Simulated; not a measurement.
# HgBr2 (model structure): what the settings do to the optical spectrum

Aim: to see which settings the spectrum of HgBr2 (model structure) depends on, and what each costs. The structure is a model built here, which may or may not match a known phase.

Calculated with an electronic-structure code; DFT, PBE, plane-wave PAW, default files, scalar-relativistic, independent-particle optical response without local fields.

Most raw output is cut from this account.

### Step 1. The starting structure

The cell holds 3 atoms: 1 Hg and 2 Br. Cell: a = 3.839 Å, b = 3.839 Å, c = 29.848 Å, α = 90.0°, β = 90.0°, γ = 60.0°. All Cd replaced by Hg in a single layer of CdBr2. Vacuum lies along c. The height across the vacuum is the one that the program set for its solve, not the one typed.

### Step 2. Relaxation

Spectra hang on bond lengths, so the cell is first brought to its minimum.

This step: DFT, PBE, plane-wave PAW, default files, scalar-relativistic, relaxation.

File input.yaml:

```yaml
crystal:
  lattice:
    - [3.83890625, 0.0, 0.0]
    - [1.91945313, 3.32459033, 0.0]
    - [0.0, 0.0, 19.11166667]
  atoms:
    - { symbol: Hg, position: [0.66666667, 0.66666667, 0.5] }
    - { symbol: Br, position: [0.0, 0.0, 0.57911793] }
    - { symbol: Br, position: [0.33333333, 0.33333333, 0.42088207] }
  periodic: [true, true, false]
kpoints:
  mp_grid: { grid: [8, 8, 1] }
scf:
  occupations: { method: fermi_dirac, width: 0.05 }
hamiltonian:
  xc: pbe
  pseudopotentials: { kind: paw }
output:
  forces: true
  stress: true
relax:
  f_tol: 0.02
  max_steps: 50
  cell: {}
```

Launch:

```console
$ dft run input.yaml --threads 4 --pin off --max-ram 8192MiB --backend cpu --events-out ev --progress --plain --runs-dir out
```

Run time: 8.5 s. Hardware: 4 threads of Intel Xeon Platinum 8259CL at 2.50GHz (Skylake/Cascade Lake), shared host; peak memory 0.76 GiB; 30 s of CPU time.

With the open boundary the program solves in a cell lengthened to 29.8 Å along the normal; volumes below are of that cell.

The steps of the relaxation:

```csv
step,energy less that of the first step (eV),largest force component (eV/Å),volume (Å³)
1,0.0000,1.5540,380.95
2,-0.3946,0.0291,392.17
3,-0.4695,0.0059,413.86
4,-0.5002,0.0033,438.38
5,-0.5005,0.0015,441.53
6*,-0.5020,0.0013,441.53
```

Relaxation steps marked * repeat the geometry before them on a plane-wave basis chosen anew for their cell, so energy and pressure can jump there.

The run keeps the 12 symmetry operations that it works with, so distortions that break them were not tested.

```csv
cell as run,before,after,change
a (Å),3.839,4.133,+7.7 %
b (Å),3.839,4.133,+7.7 %
```

The atoms that moved most (Å, along periodic axes as changes of fractional coordinates times the final cell, across vacuum about the mean position):

```csv
atom,dx,dy,dz,length
Br3,0.000,0.000,-0.074,0.074
Br2,0.000,0.000,0.074,0.074
```

The relaxed structure:

```xyz
3
Lattice="4.1329 0.0000 0.0000 2.0665 3.5792 0.0000 0.0000 0.0000 29.8483" Properties=species:S:1:pos:R:3
Hg    4.1329    2.3861    9.5558
Br    0.0000    0.0000   11.1415
Br    2.0665    1.1931    7.9702
```

The relaxation ends with a largest force component of 0.0013 eV/Å.

### Step 3. Spectrum

With the density converged, the vertical transitions are summed over the zone.

This step: DFT, PBE, plane-wave PAW, default files, scalar-relativistic, independent-particle optical response without local fields.

File input.yaml:

```yaml
crystal:
  lattice:
    - [4.1329080351, -3.1e-09, 0.0]
    - [2.0664540202, 3.5792033483, 0.0]
    - [0.0, 0.0, 18.17]
  atoms:
    - { symbol: Hg, position: [0.6666666667, 0.6666666667, 0.5] }
    - { symbol: Br, position: [0.0, 0.0, 0.5872673106] }
    - { symbol: Br, position: [0.3333333333, 0.3333333333, 0.4127326894] }
kpoints:
  mp_grid: { grid: [8, 8, 1] }
scf:
  occupations: { method: fixed }
hamiltonian:
  xc: pbe
  pseudopotentials: { kind: paw }
output:
  optics:
    e_range: [0, 15]
    de: 0.05
    sigma: 0.1
    nscf_kmesh: { grid: [15, 15, 1] }
    bands: { spectra_wanted_up_to: 15 }
```

Wall time 20 s (4 threads); peak memory 1.4 GiB.

Read-outs, printed or worked out from the files:

| Property | Result |
| --- | --- |
| static polarisability along x | 2.426 Å |
| onset (0.5 % absorbance, or the direct gap if higher) | 2.654 eV |
| strongest absorbance peak | 6.019 eV |
| peak absorbance | 18.37 % |
| least direct gap on the mesh | 2.045 eV |
| bands summed | 65 |
| spectra valid up to | 20.62 eV |
| program's estimate of the k-sum error in Im epsilon | 0.08 % |
| electrons in the f-sum | 19.39 |

The absorbance of the free sheet, E ∥ x or y has structure finer than the step of the table below, so its rows give means over 0.5 eV, whole bins alone (the curve runs from 0 to 15 eV). Peaks (eV: height): 3.90: 17.6, 6.00: 18.1, 8.10: 12.6, 10.15: 14.9, 12.05: 8.93.

Table of absorbance of the free sheet, E ∥ x or y by photon energy; means over each step:

photon energy (eV), absorbance of the free sheet, E ∥ x or y (%) and a bar:
```
      1.5        0.0 
      2.0        0.0 
      2.5        0.3 #
      3.0        4.0 #########
      3.5        4.6 ###########
      4.0       12.8 ##############################
      4.5        7.1 #################
      5.0        6.0 ##############
      5.5        2.6 ######
      6.0       11.5 ###########################
      6.5        6.9 ################
      7.0        5.0 ############
      7.5        7.3 #################
      8.0       11.3 ###########################
      8.5       11.0 ##########################
      9.0        6.5 ###############
      9.5        6.9 ################
     10.0       10.9 ##########################
     10.5        9.3 ######################
     11.0        7.6 ##################
     11.5        6.4 ###############
     12.0        7.9 ###################
     12.5        6.6 ################
     13.0        6.5 ###############
     13.5        6.5 ###############
     14.0        5.3 ############
     14.5        5.1 ############
```

### Step 4. Sum at the mesh points, 13×13×1

How good is the plain sum over mesh points?

input.yaml, as its differences from that of step 3:

```diff
@@ -21,3 +21,4 @@
     sigma: 0.1
-    nscf_kmesh: { grid: [15, 15, 1] }
+    nscf_kmesh: { grid: [13, 13, 1] }
+    kdotp_interpolation: "off"
     bands: { spectra_wanted_up_to: 15 }
```

Elapsed: 9.7 s, on 4 threads; peak memory 0.74 GiB.

Numbers from this step:

- spectra valid up to: 20.81 eV

The sum runs over mesh points 0.14 Å⁻¹ apart with no interpolation, so peaks are partly noise of the mesh and static values carry its error.

The absorbance of the free sheet has structure finer than the step of the table below, so its rows give means over 0.5 eV, whole bins alone (the curve runs from 0 to 15 eV). Peaks (eV: height): base run 3.90: 17.6, 6.00: 18.1, 8.10: 12.6, 10.15: 14.9, 12.05: 8.93; sum at the mesh points, 13×13×1 3.90: 16.0, 4.40: 10.6, 5.95: 13.5, 6.20: 21.4, 8.10: 13.0, 10.20: 15.6, 10.75: 10.3.

The runs together. Absorbance of the free sheet against photon energy; means over each step:

```csv
photon energy (eV),base run (%),"sum at the mesh points, 13×13×1 (%)"
1.5,0,0
2.0,0.0151,0.0188
2.5,0.337,0.403
3.0,3.98,3.72
3.5,4.64,4.89
4.0,12.8,12.4
4.5,7.06,7.31
5.0,6.00,5.78
5.5,2.55,2.75
6.0,11.5,12.2
6.5,6.90,5.29
7.0,4.95,5.35
7.5,7.30,7.39
8.0,11.3,11.4
8.5,11.0,10.7
9.0,6.46,6.51
9.5,6.92,6.98
10.0,10.9,11.1
10.5,9.28,9.21
11.0,7.59,7.54
11.5,6.39,6.23
12.0,7.90,8.12
12.5,6.63,6.54
13.0,6.46,6.41
13.5,6.48,6.64
14.0,5.30,5.11
14.5,5.11,5.22
```

The static polarisability stays at 2.43 Å and the least direct gap stays at 2.04 eV, in 47 % of the base run's time.

### Step 5. Spin-orbit coupling

Spin-orbit coupling splits p, d and f bands, most on heavy atoms, and doubles the states to solve for.

This step: DFT, PBE, plane-wave PAW, default files, with spin-orbit coupling, independent-particle optical response without local fields.

input.yaml, the sections that differ from step 4:

```yaml
hamiltonian:
  xc: pbe
  pseudopotentials: { kind: paw_fr }
magnetization:
  noncollinear: true
  spin_orbit: true
output:
  optics:
    e_range: [0, 15]
    de: 0.05
    sigma: 0.1
    nscf_kmesh: { grid: [15, 15, 1] }
    bands: { spectra_wanted_up_to: 15 }
# crystal, kpoints, scf: as in step 4
```

Wall time 2.5 min (4 threads); peak memory 2.4 GiB; 9.6 min of CPU time.

This step gave:

| Quantity | Value |
| --- | --- |
| static polarisability along x | 2.455 Å |
| onset (0.5 % absorbance, or the direct gap if higher) | 2.505 eV |
| strongest absorbance peak | 5.825 eV |
| peak absorbance | 16.67 % |
| least direct gap on the mesh | 1.928 eV |
| bands summed | 130 |
| spectra valid up to | 20.51 eV |
| program's estimate of the k-sum error in Im epsilon | 0.07 % |

The absorbance of the free sheet has structure finer than the step of the table below, so its rows give means over 0.5 eV, whole bins alone (the curve runs from 0 to 15 eV). Peaks (eV: height): base run 3.90: 17.6, 6.00: 18.1, 8.10: 12.6, 10.15: 14.9, 12.05: 8.93; spin-orbit coupling 3.75: 12.4, 4.15: 13.2, 5.00: 9.00, 5.80: 16.3, 7.70: 11.9, 8.55: 11.8, 10.10: 14.2.

The runs together. The absorbance of the free sheet by photon energy; means over each step:

```csv
photon energy (eV),base run (%),spin-orbit coupling (%)
1.5,0,0
2.0,0.0151,0.0197
2.5,0.337,0.939
3.0,3.98,3.62
3.5,4.64,5.90
4.0,12.8,10.5
4.5,7.06,7.89
5.0,6.00,6.78
5.5,2.55,4.30
6.0,11.5,11.5
6.5,6.90,6.02
7.0,4.95,5.58
7.5,7.30,8.12
8.0,11.3,7.71
8.5,11.0,10.6
9.0,6.46,6.89
9.5,6.92,7.92
10.0,10.9,10.9
10.5,9.28,9.66
11.0,7.59,7.33
11.5,6.39,6.59
12.0,7.90,8.09
12.5,6.63,6.64
13.0,6.46,5.65
13.5,6.48,6.14
14.0,5.30,5.31
14.5,5.11,5.37
```

The static polarisability goes from 2.43 to 2.45 Å, the least direct gap goes from 2.04 to 1.93 eV, the onset goes from 2.65 to 2.51 eV and the strongest peak goes from 6.02 to 5.82 eV, at 7.4 times the base run's time.

### Step 6. The ladder

Times are for 4 threads of Intel Xeon Platinum 8259CL at 2.50GHz (Skylake/Cascade Lake), shared host. The series side by side:

```csv
no.,run,least direct gap on the mesh (eV),static polarisability along x (Å),time,memory (GiB)
1,spectrum,2.045,2.426,20 s,1.4
2,"sum at the mesh points, 13×13×1 (k not converged)",2.045,2.426,9.7 s,0.74
3,spin-orbit coupling,1.928,2.455,2.5 min,2.4
```

### Step 7. Results

```yaml
static_polarisability_along_x: 2.43 Å
onset_0p5_absorbance_or_the_direct_gap_if_higher: 2.65 eV
strongest_absorbance_peak: 6.02 eV
peak_absorbance: 18.4 %
```

What this shows: The static polarisability moves most in “spin-orbit coupling” (+1 %). It changes by under 1 % in “sum at the mesh points, 13×13×1”. The absorbance passes 0.5 % only at 2.65 eV, 0.61 eV above the least direct gap: the lowest transitions are weak or forbidden for this polarisation, or few states take part. Across the runs of step 6 the least direct gap on the mesh runs from 1.93 eV (spin-orbit coupling) to 2.04 eV (spectrum), while the wall time spans a factor of 16. Excitons and phonon-assisted transitions are missing, and so are local fields; PBE gaps are as a rule too small, which pulls the onset down and the polarisability up, while the missing spin-orbit coupling works the other way with such heavy atoms. In the base run ε includes the program's bounded estimate of what the bands above those summed add. Spin-orbit coupling is left out of the base run although heavy atoms are present. In the base run the cell is 18.2 Å high, and the in-plane polarisability is (ε − 1) times that height over 4π; a run in another cell uses its own height.

[Logs are printed without paths, hosts, clocks, repeated set-up lines and the standing remarks that a program may print on its own settings, such as how far it seeks lower states.]

[Hosts, paths, dates, database ids (printed as entryN), source tags and the programs' standing remarks are cut or masked in the printed files.]
